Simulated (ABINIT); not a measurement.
**AlP (F-43m): one start, several treatments of the self-energy**

How much does the gap of AlP (F-43m) depend on the approximation to the self-energy?

Main program and level: ABINIT 10.8.3; PBE and many-body steps on it, plane waves.

### 1. Starting point

Symmetry: F-43m, No. 216, cubic system. The conventional cell has a = 5.473 Å, b = 5.473 Å, c = 5.473 Å, α = 90.00°, β = 90.00°, γ = 90.00°. Nearest to Al lie 4 P at 2.37 Å. P has 4 Al at 2.37 Å nearest. Farther neighbours are not listed.

The cell and positions are those that the Materials Project relaxed with its own functionals (PBE, PBE+U or r2SCAN), kept fixed.

### 2. Empty states on the mesh, 4×4×4 mesh, 182 bands

This step: ABINIT 10.8.3; DFT, PBE, plane waves, norm-conserving pseudopotentials.

The sums over transitions need many empty states on a uniform mesh; this step solves for them.

run.abi reads:

```
acell 3*1.0 Angstrom
rprim 
  -0.000000000000 2.736483713000 2.736483713000
  2.736483713000 -0.000000000000 2.736483713000
  2.736483713000 2.736483713000 -0.000000000000
ntypat 2
znucl 13 15
natom 2
typat 1 2
xred 
  0.000000000000 0.000000000000 0.000000000000
  0.750000000000 0.750000000000 0.750000000000
pp_dirpath "pseudos"
pseudos "Al.upf, P.upf"
ecut 18
ngkpt 4 4 4
nshiftk 1
shiftk 0 0 0
kptopt 1
chksymbreak 0
irdden 1
istwfk *1
nband 182
prtvol 0
optdriver 6
gwr_task "HDIAGO"
paral_kgb 0
occopt 1
indata_prefix "in"
outdata_prefix "out"
tmpdata_prefix "tmp"
```

Command:

```
$ OMP_NUM_THREADS=1 mpirun -n 8 abinit run.abi > log
```

The log of the run:

```text
.Version 10.8.3 of ABINIT. v10.8.2 released Aug 2026.

 Symmetries : space group F-4 3 m (#216); Bravais cF (face-center cubic)
[... echo of the input left out ...]
== DATASET  1 ==================================================================
-   mpi_nproc: 8, omp_nthreads: 1 (-1 if OMP is not activated)

--- !DatasetInfo
iteration_state: {dtset: 1, }
dimensions: {natom: 2, nkpt: 8, mband: 182, nsppol: 1, nspinor: 1, nspden: 1, mpw: 1036, }
cutoff_energies: {ecut:  18.0, pawecutdg:  -1.0, }
[...]
Indirect band gap semiconductor
 Fundamental gap:     1.587 (eV)
   VBM:     3.774 (eV) at k: [ 0.0000E+00,  0.0000E+00,  0.0000E+00]
   CBM:     5.362 (eV) at k: [ 5.0000E-01,  5.0000E-01,  0.0000E+00]
 Direct gap:         3.223 (eV) at k: [ 0.0000E+00,  0.0000E+00,  0.0000E+00]

== END DATASET(S) ==============================================================
================================================================================

 -outvars: echo values of variables after computation  --------
           etotal      0.0000000000E+00
            nband         182
             nkpt           8
          spgroup         216
 [... the other variables as echoed above ...]

 Calculation completed.
```

Wall time 4.9 s (8 MPI ranks of Arm Neoverse N1, shared host); peak memory 0.53 GiB; 39 s of CPU time.

This step gave:

- gap: 1.587 eV
- k of the valence top: 0, 0, 0
- k of the conduction bottom: 0.5, 0.5, 0
- least direct gap: 3.223 eV
- k points computed: 8
- lowest point of the top converged band, above the valence top: 137.8456 eV

On this mesh the gap is 1.587 eV.

The density comes from a self-consistent run that is not shown.

### 3. Screening, 4×4×4 mesh, 174 bands, screening to 228.6 eV

The RPA dielectric matrix is built and inverted for each q.

This step: RPA screening on PBE, plane waves, norm-conserving pseudopotentials.

run.abi, as its differences from that of step 2:

```diff
@@ -20,10 +20,11 @@
 chksymbreak 0
-irdden 1
 istwfk *1
-nband 182
-prtvol 0
-optdriver 6
-gwr_task "HDIAGO"
-paral_kgb 0
 occopt 1
+irdwfk 1
+optdriver 3
+nband 174
+ecuteps 8.4
+inclvkb 2
+awtr 1
+symchi 1
 indata_prefix "in"
```

The log of the run:

```text
.Version 10.8.3 of ABINIT. v10.8.2 released Aug 2026.

 Symmetries : space group F-4 3 m (#216); Bravais cF (face-center cubic)
[... echo of the input left out ...]
== DATASET  1 ==================================================================
-   mpi_nproc: 8, omp_nthreads: 1 (-1 if OMP is not activated)

--- !DatasetInfo
iteration_state: {dtset: 1, }
dimensions: {natom: 2, nkpt: 8, mband: 174, nsppol: 1, nspinor: 1, nspden: 1, mpw: 1036, }
cutoff_energies: {ecut:  18.0, pawecutdg:  -1.0, }
electrons: {nelect:   8.00000000E+00, charge:   0.00000000E+00, occopt:   1.00000000E+00, tsmear:   1.00000000E-02, }

 SCREENING: Calculation of the susceptibility and dielectric matrices

 Based on a program developped by R.W. Godby, V. Olevano, G. Onida, and L. Reining.
 Incorporated in ABINIT by V. Olevano, G.-M. Rignanese, and M. Torrent.
.Using double precision arithmetic ; gwpc =  8

[... cell and pseudopotentials left out ...]
--------------------------------------------------------------------------------

 ==== K-mesh for the wavefunctions ====
 Number of points in the irreducible wedge :     8
[... list of points left out ...]
 Together with 24 symmetry operations and time-reversal symmetry
 yields    64 points in the full Brillouin Zone.

 ==== Q-mesh for the screening function ====
 Number of points in the irreducible wedge :     8
[... list of points left out ...]
 Together with 24 symmetry operations and time-reversal symmetry
 yields    64 points in the full Brillouin Zone.

 setmesh: FFT mesh size selected  =    24x   24x   24
          total number of points  =        13824

 vcoul_init : cutoff-mode = AUXILIARY_FUNCTION
 q-points for optical limit:   1
     1)      0.000010    0.000020    0.000030

- screening: taking advantage of time-reversal symmetry
- Maximum band index for partially occupied states nbvw = 4
- Remaining bands to be divided among processors   nbcw = 170
- Number of bands treated by each node ~21

 Number of electrons calculated from density =    8.0000; Expected =    8.0000
 average of density, n =  0.028926
 r_s =    2.0209
 omega_plasma =   16.4058 [eV]

 calculating chi0 at frequencies [eV] :
  1    0.000000E+00    0.000000E+00
  2    0.000000E+00    1.640582E+01

--------------------------------------------------------------------------------
  q-point number  1        q = ( 0.000000, 0.000000, 0.000000) [r.l.u.]
--------------------------------------------------------------------------------
[... chi0 elements left out ...]
 For q-point:  0.000010 0.000020 0.000030
  dielectric constant =  10.7344
  dielectric constant without local fields =  12.2238

  Average fulfillment of the sum rule on Im[epsilon] for q-point    1 :     92.48  [%]
[... wings left out ...]
  q-point number  2        q = ( 0.250000, 0.000000, 0.000000) [r.l.u.]
--------------------------------------------------------------------------------
[... chi0 elements left out ...]
  Average fulfillment of the sum rule on Im[epsilon] for q-point    2 :     93.74  [%]

 [... 6 further q-points ...]
```

Wall time 18 s (8 MPI ranks); peak memory 0.92 GiB; 2.4 min of CPU time.

This step gave:

| Item | Value |
| --- | --- |
| ε∞ with local fields, on this mesh, along the program's q direction | 10.73 |
| the same without local fields | 12.22 |
| plasma frequency | 16.41 eV |
| plane waves in the screening matrix | 331 |

Local fields lower ε∞ by 12 %. On a Γ-centred mesh this coarse the value itself is usually too large, while a short band sum pulls it down.

### 4. G0W0, Godby-Needs plasmon pole

The self-energy is evaluated for the states that the input lists, and the levels follow from it, in one-shot runs by the linearised quasiparticle equation.

This step: G0W0 on PBE, plane waves, norm-conserving pseudopotentials.

run.abi, as its differences from that of step 3:

```diff
@@ -23,8 +23,17 @@
 irdwfk 1
-optdriver 3
+optdriver 4
 nband 174
+gwcalctyp 0
+ecutsigx 18
+symsigma 1
+nkptgw 2
+kptgw 
+  0.0000000000 0.0000000000 0.0000000000
+  0.5000000000 0.5000000000 0.0000000000
+bdgw 
+  2 8
+  3 6
 ecuteps 8.4
-inclvkb 2
-awtr 1
-symchi 1
+irdscr 1
+ppmodel 1
 indata_prefix "in"
```

The log of the run:

```text
.Version 10.8.3 of ABINIT. v10.8.2 released Aug 2026.

 Symmetries : space group F-4 3 m (#216); Bravais cF (face-center cubic)
[... echo of the input left out ...]
== DATASET  1 ==================================================================
-   mpi_nproc: 8, omp_nthreads: 1 (-1 if OMP is not activated)

--- !DatasetInfo
iteration_state: {dtset: 1, }
dimensions: {natom: 2, nkpt: 8, mband: 174, nsppol: 1, nspinor: 1, nspden: 1, mpw: 1036, }
cutoff_energies: {ecut:  18.0, pawecutdg:  -1.0, }
electrons: {nelect:   8.00000000E+00, charge:   0.00000000E+00, occopt:   1.00000000E+00, tsmear:   1.00000000E-02, }

 SIGMA: Calculation of the GW corrections

 Based on a program developped by R.W. Godby, V. Olevano, G. Onida, and L. Reining.
 Incorporated in ABINIT by V. Olevano, G.-M. Rignanese, and M. Torrent.
.Using double precision arithmetic ; gwpc =  8

[... cell and pseudopotentials left out ...]
--------------------------------------------------------------------------------

 ==== K-mesh for the wavefunctions ====
 Number of points in the irreducible wedge :     8
[... list of points left out ...]
 Together with 24 symmetry operations and time-reversal symmetry
 yields    64 points in the full Brillouin Zone.

 ==== Q-mesh for screening function ====
 Number of points in the irreducible wedge :     8
[... list of points left out ...]
 Together with 24 symmetry operations and time-reversal symmetry
 yields    64 points in the full Brillouin Zone.

 vcoul_init : cutoff-mode = AUXILIARY_FUNCTION
 q-points for optical limit:   1
     1)      0.000010    0.000020    0.000030
 setmesh: FFT mesh size selected  =    27x   27x   27
          total number of points  =        19683

 Number of electrons calculated from density =    8.0000; Expected =    8.0000
 average of density, n =  0.028926
 r_s =    2.0209
 omega_plasma =   16.4058 [eV]

 === KS Band Gaps ===
  >>>> For spin  1
   Minimum direct gap =   3.2230 [eV], located at k-point      :   0.0000  0.0000  0.0000
   Fundamental gap    =   1.5875 [eV], Top of valence bands at :   0.0000  0.0000  0.0000
                                       Bottom of conduction at :   0.5000  0.5000  0.0000
 SIGMA fundamental parameters:
 PLASMON POLE MODEL  1
 number of plane-waves for SigmaX                  965
 number of plane-waves for SigmaC and W            331
 number of plane-waves for wavefunctions           965
 number of bands                                   174
 number of independent spin polarizations            1
 number of spinorial components                      1
 number of k-points in IBZ                           8
 number of q-points in IBZ                           8
 number of symmetry operations                      24
 number of k-points in BZ                           64
 number of q-points in BZ                           64
 number of frequencies for dSigma/dE                 9
 frequency step for dSigma/dE [eV]                0.25
 number of omega for Sigma on real axis              0
 max omega for Sigma on real axis  [eV]           0.00
 zcut for avoiding poles [eV]                     0.10

 EPSILON^-1 parameters (SCR file):
 dimension of the eps^-1 matrix on file            331
 dimension of the eps^-1 matrix used               331
 number of plane-waves for wavefunctions           965
 number of bands                                   174
 number of q-points in IBZ                           8
 number of frequencies                               2
 number of real frequencies                          1
 number of imag frequencies                          1

 matrix elements of self-energy operator (all in [eV])

 Perturbative Calculation

--- !SelfEnergy_ee
iteration_state: {dtset: 1, }
kpoint     : [   0.000,    0.000,    0.000, ]
spin       : 1
KS_gap     :    3.223
QP_gap     :    4.122
Delta_QP_KS:    0.899
data: !SigmaeeData |
     Band     E0 <VxcDFT>   SigX SigC(E0)      Z dSigC/dE  Sig(E)    E-E0       E
        2   3.774 -11.888 -14.159   1.270   0.765  -0.308 -12.654  -0.765   3.009
        3   3.774 -11.888 -14.159   1.270   0.765  -0.308 -12.654  -0.765   3.009
        4   3.774 -11.888 -14.159   1.270   0.765  -0.308 -12.654  -0.765   3.009
        5   6.997 -10.045  -5.478  -4.395   0.778  -0.285  -9.911   0.134   7.131
        6   8.322  -9.511  -4.889  -4.363   0.777  -0.288  -9.310   0.201   8.523
        7   8.322  -9.511  -4.889  -4.363   0.777  -0.288  -9.310   0.201   8.523
        8   8.322  -9.511  -4.889  -4.363   0.777  -0.288  -9.310   0.201   8.523

--- !SelfEnergy_ee
iteration_state: {dtset: 1, }
kpoint     : [   0.500,    0.500,    0.000, ]
spin       : 1
KS_gap     :    3.678
QP_gap     :    4.567
Delta_QP_KS:    0.889
data: !SigmaeeData |
     Band     E0 <VxcDFT>   SigX SigC(E0)      Z dSigC/dE  Sig(E)    E-E0       E
        3   1.684 -10.947 -14.037   1.951   0.755  -0.325 -11.806  -0.859   0.824
        4   1.684 -10.947 -14.037   1.951   0.755  -0.325 -11.806  -0.859   0.824
        5   5.362  -8.245  -4.458  -3.750   0.794  -0.259  -8.215   0.030   5.391
        6   6.246  -8.972  -4.931  -3.846   0.790  -0.266  -8.818   0.154   6.401

== END DATASET(S) ==============================================================
================================================================================

 -outvars: echo values of variables after computation  --------
           etotal      0.0000000000E+00
            nband         174
             nkpt           8
          spgroup         216
 [... the other variables as echoed above ...]

 Calculation completed.
```

The job ended after 24 s (8 MPI ranks; peak memory 1.3 GiB).

Numbers from this step:

* G0W0 gap on the points computed: 2.382 eV
* starting gap on the mesh: 1.587 eV
* k of the valence top: 0, 0, 0
* k of the conduction bottom: 0.5, 0.5, 0
* Z at the valence top: 0.765
* Z at the conduction bottom: 0.794
* least direct G0W0 gap on the computed points: 4.122 eV

The gap on the mesh goes from 1.59 eV to 2.38 eV, a correction of +0.79 eV.

### 5. G0W0, Hybertsen-Louie plasmon pole

run.abi, as its differences from that of step 4:

```diff
@@ -37,3 +37,3 @@
 irdscr 1
-ppmodel 1
+ppmodel 2
 indata_prefix "in"
```

The log of the run:

```text
.Version 10.8.3 of ABINIT. v10.8.2 released Aug 2026.

 Symmetries : space group F-4 3 m (#216); Bravais cF (face-center cubic)
[... echo of the input left out ...]
== DATASET  1 ==================================================================
-   mpi_nproc: 8, omp_nthreads: 1 (-1 if OMP is not activated)

--- !DatasetInfo
iteration_state: {dtset: 1, }
dimensions: {natom: 2, nkpt: 8, mband: 174, nsppol: 1, nspinor: 1, nspden: 1, mpw: 1036, }
cutoff_energies: {ecut:  18.0, pawecutdg:  -1.0, }
electrons: {nelect:   8.00000000E+00, charge:   0.00000000E+00, occopt:   1.00000000E+00, tsmear:   1.00000000E-02, }

 SIGMA: Calculation of the GW corrections

 Based on a program developped by R.W. Godby, V. Olevano, G. Onida, and L. Reining.
 Incorporated in ABINIT by V. Olevano, G.-M. Rignanese, and M. Torrent.
.Using double precision arithmetic ; gwpc =  8

[... cell and pseudopotentials left out ...]
--------------------------------------------------------------------------------

 ==== K-mesh for the wavefunctions ====
 Number of points in the irreducible wedge :     8
[... list of points left out ...]
 Together with 24 symmetry operations and time-reversal symmetry
 yields    64 points in the full Brillouin Zone.

 ==== Q-mesh for screening function ====
 Number of points in the irreducible wedge :     8
[... list of points left out ...]
 Together with 24 symmetry operations and time-reversal symmetry
 yields    64 points in the full Brillouin Zone.

 vcoul_init : cutoff-mode = AUXILIARY_FUNCTION
 q-points for optical limit:   1
     1)      0.000010    0.000020    0.000030
 setmesh: FFT mesh size selected  =    27x   27x   27
          total number of points  =        19683

 Number of electrons calculated from density =    8.0000; Expected =    8.0000
[...]
number of omega for Sigma on real axis              0
 max omega for Sigma on real axis  [eV]           0.00
 zcut for avoiding poles [eV]                     0.10

 EPSILON^-1 parameters (SCR file):
 dimension of the eps^-1 matrix on file            331
 dimension of the eps^-1 matrix used               331
 number of plane-waves for wavefunctions           965
 number of bands                                   174
 number of q-points in IBZ                           8
 number of frequencies                               2
 number of real frequencies                          1
 number of imag frequencies                          1

 matrix elements of self-energy operator (all in [eV])

 Perturbative Calculation

--- !SelfEnergy_ee
iteration_state: {dtset: 1, }
kpoint     : [   0.000,    0.000,    0.000, ]
spin       : 1
KS_gap     :    3.223
QP_gap     :    4.204
Delta_QP_KS:    0.981
data: !SigmaeeData |
     Band     E0 <VxcDFT>   SigX SigC(E0)      Z dSigC/dE  Sig(E)    E-E0       E
        2   3.774 -11.888 -14.159   0.878   0.784  -0.275 -12.980  -1.092   2.682
        3   3.774 -11.888 -14.159   0.878   0.784  -0.275 -12.980  -1.092   2.682
        4   3.774 -11.888 -14.159   0.878   0.784  -0.275 -12.980  -1.092   2.682
[...]
--- !SelfEnergy_ee
iteration_state: {dtset: 1, }
kpoint     : [   0.500,    0.500,    0.000, ]
spin       : 1
KS_gap     :    3.678
QP_gap     :    4.692
Delta_QP_KS:    1.013
data: !SigmaeeData |
     Band     E0 <VxcDFT>   SigX SigC(E0)      Z dSigC/dE  Sig(E)    E-E0       E
[...]
5   5.362  -8.245  -4.458  -4.004   0.808  -0.237  -8.420  -0.175   5.186
        6   6.246  -8.972  -4.931  -4.127   0.805  -0.243  -9.041  -0.069   6.178

== END DATASET(S) ==============================================================
================================================================================

 -outvars: echo values of variables after computation  --------
           etotal      0.0000000000E+00
            nband         174
             nkpt           8
          spgroup         216
 [... the other variables as echoed above ...]

 Calculation completed.
```

The job ended after 23 s (8 MPI ranks; peak memory 1.2 GiB; 3.1 min of CPU time).

Numbers from this step:

| Item | Value |
| --- | --- |
| G0W0 gap on the points computed | 2.504 eV |
| starting gap on the mesh | 1.587 eV |
| k of the valence top | 0, 0, 0 |
| k of the conduction bottom | 0.5, 0.5, 0 |
| Z at the valence top | 0.784 |
| Z at the conduction bottom | 0.808 |
| least direct G0W0 gap on the computed points | 4.205 eV |

Against G0W0 in ABINIT (4×4×4 mesh, 174 bands, screening to 228.6 eV, Godby-Needs plasmon pole), the gap moves by +0.122 eV.

### 6. G0W0, von der Linden-Horsch plasmon pole

run.abi, as its differences from that of step 5:

```diff
@@ -37,3 +37,3 @@
 irdscr 1
-ppmodel 2
+ppmodel 3
 indata_prefix "in"
```

The log of the run:

```text
.Version 10.8.3 of ABINIT. v10.8.2 released Aug 2026.

 Symmetries : space group F-4 3 m (#216); Bravais cF (face-center cubic)
[... echo of the input left out ...]
== DATASET  1 ==================================================================
-   mpi_nproc: 8, omp_nthreads: 1 (-1 if OMP is not activated)

--- !DatasetInfo
iteration_state: {dtset: 1, }
dimensions: {natom: 2, nkpt: 8, mband: 174, nsppol: 1, nspinor: 1, nspden: 1, mpw: 1036, }
cutoff_energies: {ecut:  18.0, pawecutdg:  -1.0, }
[...]
Band     E0 <VxcDFT>   SigX SigC(E0)      Z dSigC/dE  Sig(E)    E-E0       E
[...]
5   5.362  -8.245  -4.458  -4.134   0.818  -0.222  -8.529  -0.284   5.078
        6   6.246  -8.972  -4.931  -4.236   0.814  -0.229  -9.130  -0.158   6.088

== END DATASET(S) ==============================================================
================================================================================

 -outvars: echo values of variables after computation  --------
           etotal      0.0000000000E+00
            nband         174
             nkpt           8
          spgroup         216
 [... the other variables as echoed above ...]

 Calculation completed.
```

The job ended after 11 s (8 MPI ranks; peak memory 1.1 GiB; 84 s of CPU time).

This step gave:

```yaml
g0w0_gap_on_the_points_computed: 2.377 eV
starting_gap_on_the_mesh: 1.587 eV
k_of_the_valence_top: 0, 0, 0
k_of_the_conduction_bottom: 0.5, 0.5, 0
least_direct_g0w0_gap_on_the_computed_points: 4.153 eV
```

Against G0W0 in ABINIT (4×4×4 mesh, 174 bands, screening to 228.6 eV, Godby-Needs plasmon pole), the gap moves by −0.005 eV.

(Part 1 of 2 ends here.)

[Paths, hosts, dates, memory and timing lines, banners, echoed tables and standing remarks are left out of the program output.]

[Logs are printed without paths, hosts, clocks, repeated set-up lines and the standing remarks that a program may print on its own settings, such as how far it seeks lower states.]

[Runs of the session that timed out or met a known fault of the program may be left out.]

[Hosts, paths, dates, database ids (printed as entryN), source tags and the programs' standing remarks are cut or masked in the printed files.]

[G0W0 gaps are taken among the corrected bands and points alone; a level outside them can change the order at an edge.]

[Where the unnamed code stands beside ABINIT at settings called matched, ABINIT's density can come from a denser mesh and the files from another edition; pairs whose starting gaps differed by over 0.03 eV were left out, so agreement reads better than it is.]
